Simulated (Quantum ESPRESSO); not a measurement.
# Energy-loss spectra of MgI2 at finite momentum, part 2 of 2

What would EELS show for MgI2 at finite q? The cell comes from an older database entry, whose edges can differ from later determinations, mostly by under a per cent.

Quantum ESPRESSO 7.5; DFT, PBE, plane waves with norm-conserving potentials (PseudoDojo), scalar-relativistic, Liouville-Lanczos linear response at finite momentum transfer.

So far. Step 2 (Ground state): There is a gap, 3.49 eV on this mesh (points off the mesh can give less).

The database entry behind the starting cell has ideal inner coordinates that were not refined, so it need not match the best structure at ambient conditions.

## (4) Loss function, TDDFT (continued)

|q| = 0.30 Å⁻¹. The momentum lies along (1.00, 0.00, 0.00); sum at mesh points, not converged in k. Loss function −Im 1/ε(q,E), q = 0.30 Å⁻¹ against energy loss; read off at these points:

```
energy loss (eV)  loss function −Im 1/ε(q,E), q = 0.30 Å⁻¹
             0.0                                         0
             1.0                                   0.00199
             2.0                                   0.00415
             3.0                                   0.00669
             4.0                                   0.01000
             5.0                                    0.0149
             6.0                                    0.0242
             7.0                                    0.0633
             8.0                                     0.199
             9.0                                     0.293
            10.0                                     0.384
            11.0                                     0.493
            12.0                                     0.639
            13.0                                     0.847
            14.0                                      1.14
            15.0                                      1.51
            16.0                                      1.85
            16.8                                      1.96
            17.0                                      1.95
            18.0                                      1.74
            19.0                                      1.40
            20.0                                      1.09
            21.0                                     0.866
            22.0                                     0.704
            23.0                                     0.587
            24.0                                     0.499
            25.0                                     0.426
            26.0                                     0.364
            27.0                                     0.309
            28.0                                     0.261
            29.0                                     0.221
            30.0                                     0.189
            31.0                                     0.163
            32.0                                     0.142
            33.0                                     0.125
            34.0                                     0.110
            35.0                                    0.0976
            36.0                                    0.0863
            37.0                                    0.0759
            38.0                                    0.0662
            39.0                                    0.0573
            40.0                                    0.0493
```

The loss function −Im 1/ε(q,E), q = 0.30 Å⁻¹ has its highest peak at 16.8 eV.

## (5) Loss function, RPA

File eels.in:

```
&lr_input
  prefix = 'x'
  outdir = './tmp'
  restart = .false.
/
&lr_control
  calculator = 'lanczos'
  itermax = 300
  q1 = 0.19767
  q2 = 0.0
  q3 = 0.0
  approximation = 'RPA_with_CLFE'
  pseudo_hermitian = .true.
/
```

File spectrum.in:

```
&lr_input
  prefix = 'x'
  outdir = './tmp'
  eels = .true.
  itermax0 = 300
  itermax = 20000
  extrapolation = 'osc'
  epsil = 0.02205
  units = 1
  start = 0.0
  end = 40
  increment = 0.08
/
```

Launch:

```console
$ mpirun -n 4 turbo_eels.x -nk 4 -in eels.in
$ turbo_spectrum.x -in spectrum.in
```

Output:

```text
[banner, memory and clock lines left out]

     IMPORTANT: XC functional enforced from input :
     Exchange-correlation= PBE
                           (   1   4   3   4   0   0   0)
     Any further DFT definition will be discarded

     G-vector sticks info

     I. Timrov, N. Vast, R. Gebauer, and S. Baroni,
     Electron energy loss and inelastic x-ray scattering cross sections
     from time-dependent density-functional perturbation theory
     Phys. Rev. B 88, 064301 (2013); ibid. 91, 139901 (2015).

     I. Timrov, N. Vast, R. Gebauer, and S. Baroni,
[...]
Lanczos iteration:    299
     alpha(00000299)=  0.000000
     beta (00000299)= 47.324925
     gamma(00000299)= 47.324925
     z1=       1  0.000000000000000E+00  0.000000000000000E+00

     Lanczos iteration:    300
     alpha(00000300)=  0.000000
     beta (00000300)= 47.861908
     gamma(00000300)= 47.861908
     z1=       1 -0.780296702764559E-02 -0.187178248550021E-12
     End of Lanczos iterations

     Finished linear response calculation...

                                        0.00s GPU  (     150 calls)
                                        0.00s GPU  (    3000 calls)

     US routines

     EELS routines
                                        0.00s GPU  (     150 calls)
```

Run time: 7.9 min. Hardware: 4 MPI ranks of Arm Neoverse V2, shared host; peak memory 0.5 GiB; 31 min of CPU time.

Numbers from this step:

| Property | Result |
| --- | --- |
| f-sum rule violated by | 30.82 % |
| centre of weight of the strongest loss peak in the window | 16.78 eV |

|q| = 0.30 Å⁻¹. The momentum lies along (1.00, 0.00, 0.00); sum at mesh points, not converged in k. The loss function −Im 1/ε(q,E), q = 0.30 Å⁻¹ by energy loss; read off at these points:

```csv
energy loss (eV),"loss function −Im 1/ε(q,E), q = 0.30 Å⁻¹"
0.0,0
1.0,0.00193
2.0,0.00403
3.0,0.00652
4.0,0.00978
5.0,0.0147
6.0,0.0244
7.0,0.0714
8.0,0.201
9.0,0.291
10.0,0.380
11.0,0.488
12.0,0.633
13.0,0.834
14.0,1.10
15.0,1.42
16.0,1.68
16.6,1.74
17.0,1.72
18.0,1.53
19.0,1.25
20.0,1.01
21.0,0.826
22.0,0.697
23.0,0.604
24.0,0.533
25.0,0.473
26.0,0.416
27.0,0.361
28.0,0.310
29.0,0.265
30.0,0.228
31.0,0.198
32.0,0.173
33.0,0.153
34.0,0.136
35.0,0.121
36.0,0.107
37.0,0.0935
38.0,0.0806
39.0,0.0687
40.0,0.0578
```

The centre of weight of the strongest loss peak goes from 16.9 to 16.8 eV, at about the same cost.

## (6) Results

| Quantity | Value |
| --- | --- |
| centre of weight of the strongest loss peak in the window (loss function, TDDFT, q = 0.30 per Å) | 16.9 eV |
| centre of weight of the strongest loss peak in the window (loss function, RPA, q = 0.30 per Å) | 16.8 eV |

**Reading.** The centre of weight of the loss peak changes by under 1 % in “loss function, RPA”. At q = 0.30 Å⁻¹ the loss function has distinct maxima near 16.8 eV. Heights and fine structure depend on the k-mesh and the broadening typed, and on the length of the Lanczos chain. Spin-orbit coupling is left out although heavy atoms are present. The window ends at 40 eV, and stronger loss can lie above it. Excitons are missing, and the PBE gap shifts the onset of loss.

[Machine, clock, banner and «Message from routine» lines are left out of the logs.]

[Logs are printed without paths, hosts, clocks, repeated set-up lines and the standing remarks that a program may print on its own settings, such as how far it seeks lower states.]

[Hosts, paths, dates, database ids (printed as entryN), source tags and the programs' standing remarks are cut or masked in the printed files.]
